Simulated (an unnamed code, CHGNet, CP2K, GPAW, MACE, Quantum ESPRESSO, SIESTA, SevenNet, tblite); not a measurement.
# tblite runs on BPO4 (I-4) (96 atoms)

Wanted: tblite inputs and outputs for BPO4 (I-4) (96 atoms), checked against a plane-wave reference.

Program: tblite 0.8.0. Level of theory: the method is named at each step. Results are calculated unless marked as measured.

The database entry behind the starting cell is an old determination (1934), so it need not match the best structure at ambient conditions.

## Step 1: The structure

The cell holds 96 atoms: 16 B, 16 P and 64 O. Cell: a = 8.664 Å, b = 8.664 Å, c = 13.280 Å, α = 90.0°, β = 90.0°, γ = 90.0°. It derives from BPO4 (I-4), repeated 2×2×2. BPO4, space group I-4, structure from the Crystallography Open Database, 2 x 2 x 2 conventional cells; every coordinate displaced by a Gaussian of 0.01 Å. Then every atom was moved at random, 0.02 Å r.m.s. a Cartesian component.

The yardstick, on the same geometry:

| Quantity | Value |
| --- | --- |
| method | Kohn-Sham DFT, PBE, SSSP efficiency 1.3.0 pseudopotentials, plane waves (Quantum ESPRESSO 7.5); sssp-pbe-1.3.0-efficiency, cutoffs 60/480 Ry, Γ point |
| r.m.s. force component | 1.295 eV/Å |
| longest force | 7.436 eV/Å |
| pressure | 9.621 GPa |
| gap (highest filled to lowest empty level) | 7.168 eV |
| time | 2 min on 4 MPI ranks of Arm Neoverse V2, shared host |
| CPU time | 8 min |

## Step 2: GFN1-xTB

Method: GFN1-xTB tight binding, diagonalisation.

Contents of run.py:

```python
import numpy as np
from ase.io import read
from tblite.ase import TBLite

atoms = read("structure.xyz")
atoms.calc = TBLite(method="GFN1-xTB", electronic_temperature=580, accuracy=1.0, max_iterations=250, mixer_damping=0.4, verbosity=1)
energy = atoms.get_potential_energy()
forces = atoms.get_forces()
print(f"energy {energy:.6f} eV")
print("forces (eV/A)")
for i, (a, f) in enumerate(zip(atoms, forces)):
    print(f"{i:4d} {a.symbol:2s} {f[0]:10.5f} {f[1]:10.5f} {f[2]:10.5f}")
stress = -atoms.get_stress(voigt=False) * 160.21766
print("stress (GPa, compression positive)")
for row in stress:
    print(" ".join(f"{x:10.4f}" for x in row))
print("charges (e)")
print(np.array2string(atoms.get_charges(), precision=4, suppress_small=True, max_line_width=110, threshold=100000))
```

Contents of structure.xyz:

```xyz
96
Lattice="8.66400 0.00000 0.00000 0.00000 8.66400 0.00000 0.00000 0.00000 13.28000" Properties=species:S:1:pos:R:3 pbc="T T T"
B 0.01923 2.16141 1.67262
B 2.16635 8.63012 4.94547
P 8.65291 0.00182 13.25902
P 2.20854 2.15985 3.34696
O 0.55311 1.09860 0.86214
O 3.72708 3.22145 0.88073
O 1.10076 3.72283 5.74320
O 3.23973 0.58855 5.81930
O 2.79648 3.26217 4.19688
O 1.58439 1.00156 4.15983
O 3.30211 1.58413 2.48774
O 1.04462 2.81597 2.40434
B 0.00295 2.12840 8.28353
B 2.17657 0.01265 11.60194
P 8.65603 8.65326 6.63163
P 2.21201 2.20040 9.94752
O 0.57720 1.10509 7.46509
O 3.71088 3.18073 7.52724
O 1.13031 3.75541 12.37019
O 3.20837 0.62147 12.42649
O 2.80142 3.31103 10.77353
O 1.55337 1.03829 10.81696
O 3.31511 1.57052 9.11340
O 0.99731 2.74822 9.08259
B 8.65664 6.48717 1.68364
B 2.18619 4.32368 4.98093
P 8.64078 4.34846 13.27296
P 2.16834 6.49670 3.30486
O 0.57390 5.44220 0.85975
O 3.74909 7.56220 0.83186
O 1.08681 8.08689 5.81385
O 3.18125 4.93034 5.73683
O 2.76130 7.66946 4.19728
O 1.59452 5.41422 4.20617
O 3.29397 5.94203 2.48017
O 1.02339 7.11973 2.45189
B 0.00477 6.51619 8.29469
B 2.18610 4.36518 11.63076
P 0.00858 4.32845 6.63827
P 2.15205 6.47565 9.94778
O 0.60865 5.47218 7.49430
O 3.73141 7.55717 7.52259
O 1.08941 8.07935 12.40432
O 3.21764 4.91058 12.37908
O 2.76884 7.60491 10.83914
O 1.52980 5.34370 10.83143
O 3.28470 5.86778 9.12150
O 1.03448 7.09486 9.10742
B 4.34950 2.17657 1.67036
B 6.47911 8.66010 4.98279
P 4.34863 8.65490 13.27137
P 6.45988 2.19208 3.36210
O 4.94342 1.09478 0.88604
O 8.06731 3.23618 0.89401
O 5.45312 3.73210 5.78012
O 7.54790 0.61142 5.76644
[... 36 atom lines left out ...]
O 7.07771 7.64815 10.85042
O 5.87281 5.40270 10.84192
O 7.64962 5.89282 9.10317
O 5.36007 7.11505 9.08193
```

Run with:

```
$ OMP_NUM_THREADS=1 python run.py > output.txt
```

What it wrote:

```text
------------------------------------------------------------
  cycle        total energy    energy error   density error
------------------------------------------------------------
      1     -350.3015747813  -3.5196447E+02   1.0069624E+00
      2     -342.0675056474   8.2340691E+00   8.7890720E-01
      3     -341.7640859353   3.0341971E-01   6.2156491E-01
      4     -370.6634306191  -2.8899345E+01   1.1712335E-01
      5     -370.8654893267  -2.0205871E-01   3.3926010E-02
      6     -370.7360625824   1.2942674E-01   4.6527864E-02
      7     -370.8874285156  -1.5136593E-01   2.6613222E-02
      8     -370.9350092356  -4.7580720E-02   1.1409222E-02
      9     -370.9446776623  -9.6684267E-03   3.0779196E-03
     10     -370.9451225145  -4.4485217E-04   3.6289147E-04
     11     -370.9451136734   8.8411197E-06   4.4475304E-04
     12     -370.9451157030  -2.0296279E-06   4.2478521E-04
     13     -370.9451277698  -1.2066859E-05   4.1213332E-05
     14     -370.9451278547  -8.4878934E-08   1.0858894E-05
------------------------------------------------------------
energy -10093.931068 eV
forces (eV/A)
   0 B    -0.63511    0.25828   -0.21178
   1 B    -0.93717    1.11455    1.79787
   2 P    -1.31361   -0.38543    0.36874
   3 P    -2.83092    0.31141   -1.49012
   4 O     0.75822    0.35392   -0.30291
   5 O     0.30709    0.40266   -0.86333
   6 O     0.40748    0.03444    0.38265
   7 O    -4.21946    1.97635   -2.67055
   8 O     0.06581    0.54839   -0.20014
   9 O    -0.35061    1.50404   -0.85221
  10 O     0.20966   -0.80167   -0.10612
  11 O     2.66621   -1.12126    2.80452
  12 B     0.14014    0.50636    0.10201
  13 B    -0.30677    0.05424    0.20681
  14 P    -1.57484    1.13497    0.01810
  15 P    -2.71304   -1.15865   -0.06499
  16 O     0.62809    0.51656    0.27156
  17 O     0.21245    2.39739   -2.34181
  18 O    -1.57850   -0.44414    2.21831
  19 O     0.63228   -0.24651    0.66611
  20 O     0.06700    0.27115   -0.07443
  21 O     0.76378    1.42562   -1.41130
  22 O    -0.77766   -0.86138    0.69184
  23 O     2.79798   -0.11334    1.92845
[...]
88 O    -0.62681   -0.98209   -1.17638
  89 O    -1.11154   -0.30171    0.13983
  90 O    -0.08984   -0.62266    0.35870
  91 O    -0.83544    0.92667   -0.04526
  92 O     1.00717   -2.81825   -2.72594
  93 O     0.40871    0.74251   -1.24635
  94 O    -1.03355    0.02411    1.06030
  95 O     1.98200   -0.30181    1.87440
stress (GPa, compression positive)
   11.8464    -0.4993     0.2647
   -0.4993    11.3647     1.6355
    0.2647     1.6355    13.2875
charges (e)
[ 0.755   0.7614  0.5477  0.5453 -0.3185 -0.3176 -0.3337 -0.2935 -0.314  -0.3204 -0.3151 -0.3548  0.757
  0.7543  0.5497  0.5458 -0.3254 -0.3453 -0.3432 -0.3327 -0.3145 -0.3467 -0.3165 -0.3433  0.7582  0.7596
  0.5484  0.5473 -0.3281 -0.3323 -0.3248 -0.3095 -0.3313 -0.3161 -0.3078 -0.3206  0.76    0.7578  0.5483
  0.5466 -0.3365 -0.3389 -0.3235 -0.3418 -0.3347 -0.3317 -0.3235 -0.3192  0.7591  0.7574  0.5489  0.5466
 -0.3362 -0.3355 -0.3391 -0.3407 -0.3068 -0.3232 -0.3467 -0.3182  0.7592  0.7578  0.5475  0.5478 -0.3432
 -0.3215 -0.3171 -0.3327 -0.3237 -0.349  -0.3243 -0.3181  0.7617  0.758   0.5467  0.5473 -0.2977 -0.3501
 -0.3461 -0.3342 -0.3218 -0.3325 -0.3098 -0.3154  0.7568  0.7581  0.5451  0.5459 -0.3217 -0.3255 -0.3198
 -0.316  -0.3112 -0.3219 -0.3037 -0.3271]
```

Banners, paths, timers and routine set-up lines are dropped from the logs unmarked, and long logs keep their key lines alone; longer cuts are marked.

Compared with the plane-wave run:

```yaml
r_m_s_force_component: 1.217 eV/Å
r_m_s_difference_of_force_components: 259.8 meV/Å
longest_difference_of_force_vectors: 1052 meV/Å
force_difference_over_r_m_s_force: 20.06 %
slope_of_forces_against_the_reference_s: 0.9215
correlation_of_force_components: 0.9805
pressure: 12.17 GPa
pressure_difference: 2.545 GPa
```

Length of the force difference by element (eV/Å):

| element | atoms | mean | most |
| --- | --- | --- | --- |
| B | 16 | 0.15 | 0.30 |
| O | 64 | 0.47 | 0.92 |
| P | 16 | 0.45 | 1.1 |

A closer look about P76, picked at random: 9 atoms, nearest first, numbered in the order of the input, with positions taken from that point.

| atom | x | y | z | distance (Å) | bonds | Mulliken charge (e) | Fx | Fy | Fz (eV/Å) |
| --- | --- | --- | --- | --- | --- | --- | --- | --- | --- |
| P76 | 0.00 | 0.00 | 0.00 | 0.00 | 4 | 0.55 | -0.52 | 0.56 | 1.68 |
| O83 | 1.10 | -0.59 | -0.81 | 1.49 | 2 | -0.31 | 0.93 | -1.07 | -0.31 |
| O84 | -1.13 | 0.56 | -0.88 | 1.54 | 2 | -0.32 | 0.91 | 0.35 | 1.28 |
| O81 | 0.61 | 1.14 | 0.87 | 1.56 | 2 | -0.32 | -0.08 | -2.14 | -1.67 |
| O82 | -0.57 | -1.16 | 0.88 | 1.56 | 2 | -0.33 | -0.85 | 1.93 | -1.70 |
| B25 | 2.16 | -0.04 | -1.63 | 2.71 | 4 | 0.76 | -0.08 | 0.36 | -0.79 |
| B50 | -0.02 | 2.13 | 1.67 | 2.71 | 4 | 0.76 | 0.86 | 0.18 | 0.59 |
| B73 | -2.14 | -0.04 | -1.66 | 2.71 | 4 | 0.76 | -0.99 | 1.21 | -0.43 |
| B74 | -0.01 | -2.18 | 1.64 | 2.73 | 4 | 0.76 | 0.46 | -0.44 | 1.45 |

Atoms are counted from 1 here, from 0 in the log.

Forces lie 20 % from the reference's.

## Step 3: IPEA1-xTB

Method: IPEA1-xTB tight binding, diagonalisation.

run.py: that of step 2 with these lines changed.

```diff
@@ -5,3 +5,3 @@
 atoms = read("structure.xyz")
-atoms.calc = TBLite(method="GFN1-xTB", electronic_temperature=580, accuracy=1.0, max_iterations=250, mixer_damping=0.4, verbosity=1)
+atoms.calc = TBLite(method="IPEA1-xTB", electronic_temperature=580, accuracy=1.0, max_iterations=250, mixer_damping=0.4, verbosity=1)
 energy = atoms.get_potential_energy()
```

structure.xyz is that of step 2.

What it wrote:

```text
------------------------------------------------------------
  cycle        total energy    energy error   density error
------------------------------------------------------------
      1     -363.4757603454  -3.6553130E+02   7.6537938E-01
      2     -357.7944368561   5.6813235E+00   6.3467050E-01
      3     -355.9316672345   1.8627696E+00   4.7407742E-01
      4     -375.6484414658  -1.9716774E+01   5.8992550E-02
      5     -375.8336489277  -1.8520746E-01   2.1172558E-02
      6     -375.8566115016  -2.2962574E-02   1.4670522E-02
[...]
11     -375.8716378415  -1.4737664E-06   3.6860426E-05
     12     -375.8716376598   1.8170948E-07   4.9267976E-05
     13     -375.8716379282  -2.6848153E-07   1.2225198E-05
------------------------------------------------------------
energy -10227.988235 eV
forces (eV/A)
   0 B    -0.85640    0.29583   -0.37058
   1 B    -0.99710    1.58725    2.52735
   2 P    -1.42059   -0.54375    0.42849
   3 P    -2.59767    0.16017   -1.23177
   4 O     0.77055    1.40846    0.38630
   5 O     0.29295   -0.69500   -0.27984
[...]
93 O     0.41432   -0.20195   -0.67787
  94 O    -0.07332    0.09586    0.44953
  95 O     1.05864   -0.23164    1.35379
stress (GPa, compression positive)
    9.0187    -0.4319     0.3334
   -0.4319     8.5093     1.7435
    0.3334     1.7435     8.8395
charges (e)
[ 0.2075  0.2169  0.4609  0.4631 -0.1684 -0.161  -0.1728 -0.1449 -0.1555 -0.168  -0.1628 -0.1864  0.2109
  0.2103  0.4628  0.4604 -0.1674 -0.1822 -0.1849 -0.1735 -0.1604 -0.1841 -0.1631 -0.1828  0.2141  0.2147
  0.4621  0.4661 -0.1707 -0.1723 -0.1667 -0.155  -0.1708 -0.1622 -0.1543 -0.1647  0.2162  0.2093  0.4603
  0.4634 -0.1748 -0.1772 -0.1684 -0.1817 -0.1753 -0.1705 -0.1657 -0.1627  0.2142  0.2081  0.462   0.4635
 -0.1758 -0.1757 -0.1773 -0.1779 -0.155  -0.1688 -0.1885 -0.1609  0.2098  0.2109  0.4626  0.4613 -0.1798
 -0.1701 -0.1625 -0.1743 -0.1691 -0.1851 -0.1716 -0.1649  0.2194  0.2124  0.4678  0.4654 -0.1463 -0.1843
 -0.1819 -0.1769 -0.1666 -0.1717 -0.1586 -0.1608  0.2116  0.2145  0.4629  0.4681 -0.1644 -0.1678 -0.163
 -0.16   -0.1592 -0.1618 -0.1514 -0.1706]
```

Numbers from this run, and their distance from the reference:

```yaml
r_m_s_force_component: 1.167 eV/Å
r_m_s_difference_of_force_components: 489.2 meV/Å
longest_difference_of_force_vectors: 1277 meV/Å
force_difference_over_r_m_s_force: 37.77 %
slope_of_forces_against_the_reference_s: 0.8347
correlation_of_force_components: 0.9263
pressure: 8.789 GPa
pressure_difference: -0.8321 GPa
```

Against the first run (20 %), the force difference from the reference is 38 %.

## Step 4: Side by side

Differences are against the plane-wave reference, forces as r.m.s. over components; share is that over the reference's r.m.s. force, slope the least-squares factor from reference forces to these. Total energies of different programs have different zeros and aren't compared.

| run | Δ force, r.m.s. (meV/Å) | share (%) | slope | Δ pressure (GPa) | cores | CPU time | memory (GiB) |
| --- | --- | --- | --- | --- | --- | --- | --- |
| reference | - | - | - | - | 4 | 8 min | 3.1 |
| tblite GFN1-xTB | 260 | 20.1 | 0.921 | 2.54 | 1 | - | - |
| tblite IPEA1-xTB | 489 | 37.8 | 0.835 | -0.832 | 1 | - | - |

CPU time is summed over cores on a shared host, where runs went side by side, so it is rough. Memory under MPI is the largest rank's times the ranks.

A second geometry, displaced anew (every atom was moved at random, 0.08 Å r.m.s. a Cartesian component), gives an energy difference that all programs can be tested on. The reference puts it at 376.9 meV/atom.

| run | energy less the first geometry's (meV/atom) | error (meV/atom) | force share at the second geometry (%) |
| --- | --- | --- | --- |
| tblite GFN1-xTB | 348.9 | -27.9 | 9.29 |
| tblite IPEA1-xTB | 373.6 | -3.27 | 15.4 |

## Step 5: Summary of results

* nearest in forces: tblite GFN1-xTB, 20 %

In words: Tight binding differs by 20 % (tblite GFN1-xTB) to 38 % (tblite IPEA1-xTB); it is another model, with fitted parameters of its own, and the xTB methods hold dispersion. IPEA1-xTB was fitted to ionisation energies and electron affinities, not to forces or charges. Of the electronic-structure runs, tblite GFN1-xTB comes nearest, at 20 %; its pressure misses by +2.5 GPa. The energy difference between the two geometries, 377 meV/atom in the reference, is met best by tblite IPEA1-xTB (-3.27) and worst by tblite GFN1-xTB (-27.9). Periodic xTB results under one method name differ between programs and library versions. The reference's pressure holds the uncorrected Pulay stress of its 60 Ry basis, so small pressure differences, and their order, may be the reference's own error. In our tests on small cells the SSSP efficiency potentials stood apart from two norm-conserving sets, for C–F bonds most and for P–O bonds less, so differences between them and other runs here needn't be the other run's error. The published positions, changed by the recipe (random displacements or longer bonds to H), lie far from the minimum at this level of theory. The reference's pressure of 9.6 GPa belongs to a cell and atoms that aren't relaxed at this level. The electronic-structure runs sample only Γ, in a cell whose shortest periodic width is 9 Å.

[Also dropped from logs without a mark: logging warnings of Python, and SIESTA's first energy breakdown and zero terms.]

[Logs are printed without paths, hosts, clocks, repeated set-up lines and the standing remarks that a program may print on its own settings, such as how far it seeks lower states.]

[Hosts, paths, dates, database ids (printed as entryN), source tags and the programs' standing remarks are cut or masked in the printed files.]
